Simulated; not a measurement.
# Strain dependence of the (+2/+1) oxygen-vacancy level and gap in corundum Al₂O₃

## What is wanted

An oxygen vacancy in corundum traps electrons, and crystals and oxide scales are often strained. A group that models trapping or defect concentrations needs to know how far the (+2/+1) level moves with volume, how the gap moves, and how strongly each charge state pushes on the lattice. Four supercells, one unstrained and three strained, supply the slopes. A fifth, compressed by 3 % along every lattice vector, is kept out of the fit to test whether straight lines suffice.

## Model

The formation energy of the vacancy in charge state $q$, with the Fermi level at the valence edge $E_V$, is

$$E_f(q;v)=E_D(q;v)-E_{\rm host}(v)+\mu_{\rm O}+qE_V(v)+E_{\rm corr}(q;v),$$

where $v=\ln(V/V_0)$, $E_D$ is the energy of the defective cell and $E_{\rm corr}$ the finite-size correction. The chemical potential $\mu_{\rm O}$ is that of the unstrained element. It drops out of the slopes, which therefore omit the work of placing an atom on a strained surface.

The first approximation is linearity, $E_f(q;v)\approx a_q+b_qv$. Equal formation energies of the two charge states define the level above the valence edge:

$$\varepsilon=E_f(+1)-E_f(+2),\qquad b_\varepsilon=b_B-b_A,$$

with $A$ for charge +2 and $B$ as a subscript for charge +1.

The slope also measures the force on the lattice. If $P$ is a third of the trace of the elastic dipole tensor, then $dE_f/dv=-P$. A cell free to change its volume minimises $\tfrac12BV_0v^2-Pv$, where $B$ is the bulk modulus, so that

$$\Delta V=V_0v=\frac{P}{B}=-\frac{b_q}{B}.$$

Strictly, $P$ is the slope at zero strain; the fit gives a mean slope over its range. Scaling all lattice vectors alike also fixes the axial ratio, which real pressure may change in this trigonal crystal.

## Input

| quantity | symbol | value | unit | origin |
| --- | --- | --- | --- | --- |
| linear strain of the withheld run | $\eta_w$ | −0.03 | – | setting of the withheld run |
| temperature | $T$ | 1200 | K | chosen condition |
| volume of the unstrained supercell | $V_0$ | 684.7 | Å³ | from the cell |

Constants: 160.22 GPa per eV/Å³; $k_B$ = 8.6173×10⁻⁵ eV/K.

Starting structures of one or more of these runs came from the Materials Project.

Runs of the fit: linear strain, volume strain v = ln(V/V₀) = 3 ln(1 + η), gap, (+2/+1) level above the valence edge, formation energies at the valence edge with unstrained elemental references, and the finite-size correction contained in the level (computed: unnamed code, plane-wave PAW DFT, PBEsol; total energies of defect supercells, corrected by the Ewald point-charge term and potential alignment at far atoms):

| η (%) | v | E_g (eV) | level (eV) | E_f(+2) (eV) | E_f(+1) (eV) | correction in the level (eV) |
| --- | --- | --- | --- | --- | --- | --- |
| −1.5 | −0.04534 | 6.6016 | 2.1736 | 1.9647 | 4.1383 | −0.535 |
| 0 | 0 | 6.0383 | 2.3440 | 1.7737 | 4.1176 | −0.514 |
| 1.5 | 0.04467 | 5.4985 | 2.4906 | 1.5581 | 4.0487 | −0.493 |
| 3.0 | 0.08868 | 4.9688 | 2.6048 | 1.3414 | 3.9462 | −0.472 |

## Lines through the four runs

The withheld run has the volume strain

$$v_w=3\ln(1-0.03)=-0.09138.$$

For each line, the means are the column sums divided by four, $S_{xx}$ is the sum of squared deviations of $v$, and $S_{xy}$ is the sum of products of the deviations of $v$ and the fitted energy. Least squares then gives $b=S_{xy}/S_{xx}$ and $a=\overline y-b\overline v$. Here $\overline v=0.022003$ and $S_{xx}=0.009979$.

For the gap, $\overline g=5.7768$ eV and $S_{xg}=-0.1215$ eV:

$$b_g=\frac{-0.1215}{0.009979}=-12.18\ \text{eV},$$

$$a_g=5.7768+12.18\times0.022003=6.0448\ \text{eV}.$$

For charge +2, $\overline A=1.6595$ eV and $S_{xA}=-0.04657$ eV:

$$b_A=\frac{-0.04657}{0.009979}=-4.667\ \text{eV},$$

$$a_A=1.6595+4.667\times0.022003=1.7622\ \text{eV}.$$

For charge +1, the mean is $\overline B=4.0627$ eV and $S_{xB}=-0.01438$ eV:

$$b_B=\frac{-0.01438}{0.009979}=-1.441\ \text{eV},$$

$$a_B=4.0627+1.441\times0.022003=4.0944\ \text{eV}.$$

The deformation potential of the level is

$$b_\varepsilon=-1.441+4.667=3.23\ \text{eV}.$$

On expansion the level rises from the valence edge while the gap closes, so its distance from the conduction edge shrinks faster than the gap itself.

At the withheld strain the lines give

$$E_{g,w}=6.0448+12.18\times0.09138=7.1578\ \text{eV},$$

$$E_{A,w}=1.7622+4.667\times0.09138=2.1887\ \text{eV},$$

$$\varepsilon_w=4.0944+1.441\times0.09138-2.1887=2.0374\ \text{eV}.$$

## Relaxation volumes and pressure shift

The bulk modulus comes from the energy of the defect-free cell. This fit includes the host at the withheld strain, but no defect energy from there.

Energy of the defect-free supercell over its lowest value among these strains (computed: unnamed code, plane-wave PAW DFT, PBEsol; energy per atom of the host on a dense k mesh times the number of sites):

| v | E (eV) |
| --- | --- |
| −0.0914 | 4.6080 |
| −0.0453 | 1.1004 |
| 0 | 0 |
| 0.0447 | 1.0055 |
| 0.0887 | 3.8481 |

A least-squares parabola $c_0+c_1v+c_2v^2$ through the five rows has $c_2=522$ eV. Hence

$$B=\frac{2c_2}{V_0}=\frac{2\times522}{684.7}\times160.22=244\ \text{GPa}.$$

The relaxation volumes are

$$\Delta V_A=\frac{4.667}{244}\times160.22=3.1\ \text{Å}^3,$$

$$\Delta V_B=\frac{1.441}{244}\times160.22=0.95\ \text{Å}^3.$$

These volumes include that of the electrons exchanged with the valence edge of the strained host. With the conduction edge as reservoir, each slope would gain $q\,b_g$, about −24 eV for charge +2, and the volume would be several times larger. Only a charge-neutral combination of defects has a volume free of this choice, and that is what a lattice-parameter measurement would test.

Since $dv=-dp/B$, the level shifts under pressure by

$$\frac{d\varepsilon}{dp}=-\frac{1000\times3.23}{244}=-13\ \text{meV/GPa}.$$

At 1200 K, a 1 % volume expansion multiplies the equilibrium number of +2 vacancies by

$$f=\exp\!\left(\frac{0.01\times4.667}{8.6173\times10^{-5}\times1200}\right)=1.6,$$

provided the Fermi level keeps its height above the valence edge. If it followed midgap instead, the term $2E_F$ in the formation energy would add the whole gap slope $b_g$ to $b_A$, and the gap would dominate the effect.

| step | symbol | value | unit |
| --- | --- | --- | --- |
| volume strain of the withheld run | $v_w$ | −0.09138 | – |
| mean of v over the 4 rows | $\overline{v}$ | 0.022003 | – |
| sum of squared deviations of v | $S_{xx}$ | 0.009979 | – |
| mean of the gap over the rows | $\overline{g}$ | 5.7768 | eV |
| sum of products of the deviations of v and the gap | $S_{xg}$ | −0.1215 | eV |
| slope of the gap against v | $b_{g}$ | −12.18 | eV |
| intercept of the gap | $a_{g}$ | 6.0448 | eV |
| mean of E_f(+2) over the rows | $\overline{A}$ | 1.6595 | eV |
| sum of products of the deviations of v and E_f(+2) | $S_{xA}$ | −0.04657 | eV |
| slope of E_f(+2) against v | $b_{A}$ | −4.667 | eV |
| intercept of E_f(+2) | $a_{A}$ | 1.7622 | eV |
| mean of E_f(+1) over the rows | $\overline{B}$ | 4.0627 | eV |
| sum of products of the deviations of v and E_f(+1) | $S_{xB}$ | −0.01438 | eV |
| slope of E_f(+1) against v | $b_{B}$ | −1.441 | eV |
| intercept of E_f(+1) | $a_{B}$ | 4.0944 | eV |
| deformation potential of the level against the valence edge | $b_\varepsilon$ | 3.23 | eV |
| gap at the withheld strain | $E_{g,w}$ | 7.1578 | eV |
| E_f(+2) there | $E_{A,w}$ | 2.1887 | eV |
| level there | $\varepsilon_w$ | 2.0374 | eV |
| quadratic coefficient of that energy in v | $c_2$ | 522 | eV |
| bulk modulus | $B$ | 244 | GPa |
| relaxation volume, charge +2 | $\Delta V_A$ | 3.1 | Å³ |
| relaxation volume, charge +1 | $\Delta V_B$ | 0.95 | Å³ |
| shift of the level under 1 GPa of pressure | $d\varepsilon/dp$ | −13 | meV/GPa |
| factor on the equilibrium number of charge +2 for 1 % volume expansion, Fermi level held at a fixed height over the valence edge | $f$ | 1.6 | – |

## How far the lines hold

| quantity | by hand | reference | unit | hand value less reference |
| --- | --- | --- | --- | --- |
| gap at the withheld strain | 7.1578 | 7.1929 (a) | eV | −0.035 |
| formation energy of charge +2 there | 2.1887 | 2.1128 (a) | eV | +0.076 |
| level there | 2.0374 | 1.9862 (a) | eV | +0.051 |

(a) Full calculation: unnamed code, plane-wave PAW DFT, PBEsol; total energies of defect supercells, corrected by the Ewald point-charge term and potential alignment at far atoms.

The reference is a direct calculation at the withheld strain, of the same kind as the fitted runs, so the comparison tests linearity alone. Measured against the computed change from zero strain, the miss is about 3 % for the gap, a seventh for the level and over a fifth for the formation energy of charge +2. At this strain a straight line thus serves well for the gap, but only roughly for the defect energies.

Curvature is the cause, and the runs show it. From the withheld strain upward, the level rises by about 0.19, 0.17, 0.15 and 0.11 eV in successive steps of nearly equal $v$. A straight line through such a concave curve comes out too high beyond its end, as found. The gap bends the other way, and its line comes out too low.

The level also profits from cancellation. Adding the level to the formation energy of charge +2 gives that of charge +1, for which the lines lie about 0.13 eV above the full calculation. This miss is larger than either tabulated defect miss, and part of it cancels in the difference. The full value, 2.1128 + 1.9862 eV, also lies below the 4.1383 eV at −1.5 %, so charge +1 does not become steadily cheaper on expansion: its slope changes sign under compression, and a single relaxation volume cannot describe it over the whole range.

For small strains, the two runs at ±1.5 % give better slopes: about −4.5 eV for charge +2, −1.0 eV for charge +1 and 3.5 eV for the level. The relaxation volume of charge +2 stays near 3 Å³, while that of charge +1 falls to about 0.7 Å³.

A further doubt is invisible in the comparison because both sides share it. The finite-size correction changes by 0.063 eV across the fitted runs and so supplies about 0.5 eV of the level's slope. It uses the dielectric constant of the unstrained host throughout. If the whole correction varied inversely with that constant, and the constant grew in proportion to volume, the slope would rise by roughly another 0.5 eV. Larger cells, with the dielectric constant recomputed at each strain, would settle this.

PBEsol understates the gap and spreads defect states too widely, so the absolute gap and level are unsuitable as device parameters. The slopes are safer to the extent that these errors stay constant under strain; hybrid-functional runs at ±1.5 % would test that.

Wall times in the study that this comes from, which may hold more runs than are used here, on shared hosts:

| run | level | formula | atoms | charge | k-mesh | cutoff | hardware | runs | wall time |
| --- | --- | --- | --- | --- | --- | --- | --- | --- | --- |
| relaxation of atoms | PBEsol, spin-polarised | Al32O47 | 79 | -1 to +1 | 1×1×1 | 420 eV | 4 threads of Intel Xeon 6975P-C (Granite Rapids) | 2 | 34 to 89 s each |
| relaxation of atoms | PBEsol | Al32O47 | 79 | 0 to +2 | 1×1×1 | 420 eV | 4 threads of Intel Xeon 6975P-C (Granite Rapids) | 2 | 17 to 18 s each |
| relaxation of atoms and bands | PBEsol | Al2O3 | 10 | 0 | 2×2×2 | 420 eV | 4 threads of Intel Xeon 6975P-C (Granite Rapids) | 1 | 1.5 s |
| SCF and fields at the nuclei, from a saved state | PBEsol, spin-polarised | Al32O47 | 79 | -1 to +1 | 2×2×2 | 420 eV | 4 threads of Intel Xeon 6975P-C (Granite Rapids) | 2 | 53 to 54 s each |
| SCF, from a saved state | PBEsol | Al32O47 | 79 | 0 to +2 | 2×2×2 | 420 eV | 4 threads of Intel Xeon 6975P-C (Granite Rapids) | 5 | 20 to 24 s each |
| SCF and bands | PBEsol | Al2O3 | 10 | 0 | 4×4×4 | 420 eV | 4 threads of Intel Xeon 6975P-C (Granite Rapids) | 1 | 1.4 s |
| place-levels (post-processing) | PBEsol | Al32O47 | 79 | 0 | – | – | 4 threads of Intel Xeon 6975P-C (Granite Rapids) | 1 | 0.35 s |
| relaxation of atoms | PBEsol, spin-polarised | Al32O47 | 79 | -1 to +1 | 1×1×1 | 420 eV | 4 threads of Arm Neoverse V1 | 4 | 81 s to 1.9 min each |
| relaxation of atoms | PBEsol | Al32O47; Al2O3 | 79 to 80 | 0 to +2 | 1×1×1 | 420 eV | 4 threads of Arm Neoverse V1 | 10 | 8.8 to 49 s each |
| relaxation of atoms and bands | PBEsol | Al2O3 | 10 | 0 | 2×2×2 | 420 eV | 4 threads of Arm Neoverse V1 | 3 | 2.5 to 3.7 s each |
| SCF and fields at the nuclei, from a saved state | PBEsol, spin-polarised | Al32O47 | 79 | -1 to +1 | 2×2×2 | 420 eV | 4 threads of Arm Neoverse V1 | 4 | 2.4 to 2.9 min each |
| SCF, from a saved state | PBEsol | Al32O47 | 79 | 0 to +2 | 2×2×2 | 420 eV | 4 threads of Arm Neoverse V1 | 10 | 52 to 68 s each |
| SCF and bands | PBEsol | Al2O3 | 10 | 0 | 4×4×4 | 420 eV | 4 threads of Arm Neoverse V1 | 2 | 2.6 to 3.9 s each |
| place-levels (post-processing) | PBEsol | Al32O47 | 79 | 0 | – | – | 4 threads of Arm Neoverse V1 | 2 | 0.45 to 0.52 s each |
| SCF | r2SCAN | Al2O3 | 80 | 0 | 1×1×1 | 500 eV | 4 threads of Arm Neoverse V1 | 1 | 21 s |
| SCF and bands | r2SCAN | Al2O3 | 10 | 0 | 7×7×7 | 500 eV | 4 threads of Arm Neoverse V1 | 1 | 7.8 s |
| relaxation of atoms | PBEsol, spin-polarised | Al32O47 | 79 | -1 to +1 | 1×1×1 | 420 eV | 4 threads of Arm Neoverse V2 | 2 | 67 to 87 s each |
| relaxation of atoms | PBEsol | Al32O47 | 79 | 0 to +2 | 1×1×1 | 420 eV | 4 threads of Arm Neoverse V2 | 2 | 39 to 43 s each |
| relaxation of atoms and bands | PBEsol | Al2O3 | 10 | 0 | 2×2×2 | 420 eV | 4 threads of Arm Neoverse V2 | 1 | 3 s |
| SCF and fields at the nuclei, from a saved state | PBEsol, spin-polarised | Al32O47 | 79 | -1 to +1 | 2×2×2 | 420 eV | 4 threads of Arm Neoverse V2 | 2 | 2.1 to 2.2 min each |
| SCF, from a saved state | PBEsol | Al32O47 | 79 | 0 to +2 | 2×2×2 | 420 eV | 4 threads of Arm Neoverse V2 | 5 | 47 to 54 s each |
| SCF and bands | PBEsol | Al2O3 | 10 | 0 | 4×4×4 | 420 eV | 4 threads of Arm Neoverse V2 | 1 | 3 s |
| place-levels (post-processing) | PBEsol | Al32O47 | 79 | 0 | – | – | 4 threads of Arm Neoverse V2 | 1 | 0.4 s |
| relaxation of atoms | PBEsol, spin-polarised | Al32O47 | 79 | -1 to +1 | 1×1×1 | 420 eV | 4 threads of Arm Neoverse N1 | 2 | 2.1 to 8.1 min each |
| relaxation of atoms | PBEsol | Al32O47 | 79 | 0 to +2 | 1×1×1 | 420 eV | 4 threads of Arm Neoverse N1 | 2 | 67 to 69 s each |
| relaxation of atoms and bands | PBEsol | Al2O3 | 10 | 0 | 2×2×2 | 420 eV | 4 threads of Arm Neoverse N1 | 1 | 4.4 s |
| SCF and fields at the nuclei, from a saved state | PBEsol, spin-polarised | Al32O47 | 79 | -1 to +1 | 2×2×2 | 420 eV | 4 threads of Arm Neoverse N1 | 2 | 3.5 to 3.6 min each |
| SCF, from a saved state | PBEsol | Al32O47 | 79 | 0 to +2 | 2×2×2 | 420 eV | 4 threads of Arm Neoverse N1 | 5 | 73 s to 1.7 min each |
| SCF and bands | PBEsol | Al2O3 | 10 | 0 | 4×4×4 | 420 eV | 4 threads of Arm Neoverse N1 | 1 | 4.1 s |
| place-levels (post-processing) | PBEsol | Al32O47 | 79 | 0 | – | – | 4 threads of Arm Neoverse N1 | 1 | 0.71 s |
| cell relaxation | PBEsol | Al2O3 | 10 | 0 | 7×7×7 | 420 eV | 4 threads of Arm Neoverse V1 | 1 | 14 s |
| DFPT phonons | PBEsol | Al2O3 | 10 | 0 | 6×6×6 | 420 eV | 4 threads of Arm Neoverse V1 | 1 | 88 s |
| SCF | PBEsol | Al2O3 | 10 to 80 | 0 | 1×1×1 to 7×7×7 | 420 eV | 4 threads of Arm Neoverse V1 | 8 | 1.8 to 6.9 s each |
| relaxation of atoms | PBEsol, spin-polarised | O | 2 | 0 | 1×1×1 | 420 eV | 2 threads of Arm Neoverse V2 | 1 | 40 s |

Each time is that of one step. Some steps read the files of earlier runs, which need not all be listed here.
